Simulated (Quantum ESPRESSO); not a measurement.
## InP: pressure against volume, fitted and tested on a withheld row

The database entry behind the starting cell differs from later determinations by our own check (0.1 to 0.3 % short, probably kX units), so it need not match the best structure at ambient conditions.

System: InP, 1 In and 1 P in the cell, space group F-43m. From the study “InP (F-43m): a volume series of phonon spectra”.

Method: DFT PBE, scalar-relativistic, plane waves, GBRV ultrasoft pseudopotentials (Quantum ESPRESSO 7.5). Settings shared by all rows: cutoff 40 Ry, 8×8×8 k-mesh, fixed occupations, SCF threshold 1.00e-12 Ry. The q-mesh is coarse, and the expansion can converge slowly with it. The printed pressures lie 0.54 GPa below −dE/dV of the same runs on average, in a series that spans 4.6 GPa: energy and stress disagree, as they do when the basis is incomplete, so the pressures are not converged.

Each row is one run; the cell is scaled evenly and the fractional positions agree within 0.0002.

Computed values, one withheld (times on 4 MPI ranks of AMD EPYC 7R43, shared host):

```
volume (Å³/atom)  pressure (GPa)   time
          25.446           1.877  6.2 s
           25.84               ?  5.4 s
          26.233          -0.114    7 s
          26.627          -0.993  8.5 s
           27.02          -1.799  7.2 s
          27.545          -2.767  7.4 s
```

Choose a law, fit it, and give the withheld pressure (volume = 25.84 Å³/atom).

**Law.** The bulk modulus is B = −dP/d ln V, and it changes with volume, so the pressure is fitted as a parabola in u = ln(V/26.627). In symbols, P = c0 + c1 u + c2 u², with pressure in GPa.

**Fit.** Least squares on 5 rows gives c0 = -0.99367, c1 = -56.9996 and c2 = 138.272.

```
volume (Å³/atom)          u  computed      fit  computed − fit
          25.446  -0.045367     1.877   1.8768          0.0002
          26.233  -0.014908    -0.114  -0.1132         -0.0008
          26.627          0    -0.993  -0.9937          0.0007
           27.02   0.014652    -1.799  -1.7991          0.0001
          27.545   0.033895    -2.767  -2.7668         -0.0002
```

At V = 26.627, where u = 0, the slope gives B = −dP/d ln V = 57 GPa. The fit crosses zero pressure at u = -0.0168, V = 26.18 Å³/atom.

The printed pressures lie about 0.55 GPa under −dE/dV of the same runs, a sign of an unconverged basis, so the zero of this fit need not be the minimum of the energy.

**Prediction.** At volume = 25.84 Å³/atom, u = -0.030002, so the law predicts 0.8409 GPa. The computed value is 0.839 GPa, 0.0019 below the prediction (0.2 % of it). The row lies between fitted rows, so this is an interpolation. The miss is 4 times the rms residual of the fit, 0.0005.

[Logs are printed without paths, hosts, clocks, repeated set-up lines and the standing remarks that a program may print on its own settings, such as how far it seeks lower states.]

[Hosts, paths, dates, database ids (printed as entryN), source tags and the programs' standing remarks are cut or masked in the printed files.]

[A step with changed settings may run another functional than the one named; its input shows which.]
